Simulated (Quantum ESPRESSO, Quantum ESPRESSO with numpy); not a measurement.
### Band extrema and thermoelectric coefficients of BaTiO3

The structure is cubic, space group Pm-3m (No. 221). Conventional cell: a = 3.978 Å, b = 3.978 Å, c = 3.978 Å, α = 90.00°, β = 90.00°, γ = 90.00°. Nearest to Ba lie 12 O at 2.81 Å. Ti has 6 O at 1.99 Å nearest. Nearest to O lie 2 Ti at 1.99 Å and 4 Ba at 2.81 Å. Farther neighbours and most contacts between anions are not listed.

```yaml
method: DFT PBEsol, scalar-relativistic, plane waves, GBRV ultrasoft pseudopotentials
program: Quantum ESPRESSO 7.5 and Quantum ESPRESSO with numpy post-processing
settings_of_one_run: cutoff 45 Ry, 6×6×6 k-mesh, fixed occupations, SCF threshold 1.00e-11 Ry
cost: 6 runs, 66 s in all on 8 MPI ranks of Arm Neoverse V2, shared host (the runs of this entry)
notes: Semilocal functionals usually give gaps that are too small, and light masses that are too light along with them. Spin–orbit coupling is left out, which can shift and split bands of the heavier elements. A zone-centre mode is imaginary: this structure is unstable and would distort.
gap: 1.787 eV, indirect
valence_band_maximum: R
conduction_band_minimum: Γ
hole_masses_along_100_from_the_top_branch_down_m: 14.1, 0.766, 0.766
hole_masses_along_111_from_the_top_branch_down_m: 2.22, 0.896, 0.896
seebeck_coefficient_at_300_k_n_type_1e19_cm_minus3_x_y_z: -403, -403, -403 µV/K
seebeck_coefficient_at_300_k_p_type_1e19_cm_minus3_x_y_z: 536, 536, 536 µV/K
```

BaTiO3 has an indirect gap of 1.79 eV at this level, from R to Γ. The conduction edge is degenerate, so no single electron mass is given. The valence top is 3-fold degenerate, so holes have several branches whose masses depend on direction. Spin–orbit coupling, left out here, would split a branch off, which lowers the hole density of states and the p-type Seebeck coefficient.

[Launcher and loader lines and one remark on files are left out of these logs.]

[Logs are printed without paths, hosts, clocks, repeated set-up lines and the standing remarks that a program may print on its own settings, such as how far it seeks lower states.]

[Hosts, paths, dates, database ids (printed as entryN), source tags and the programs' standing remarks are cut or masked in the printed files.]
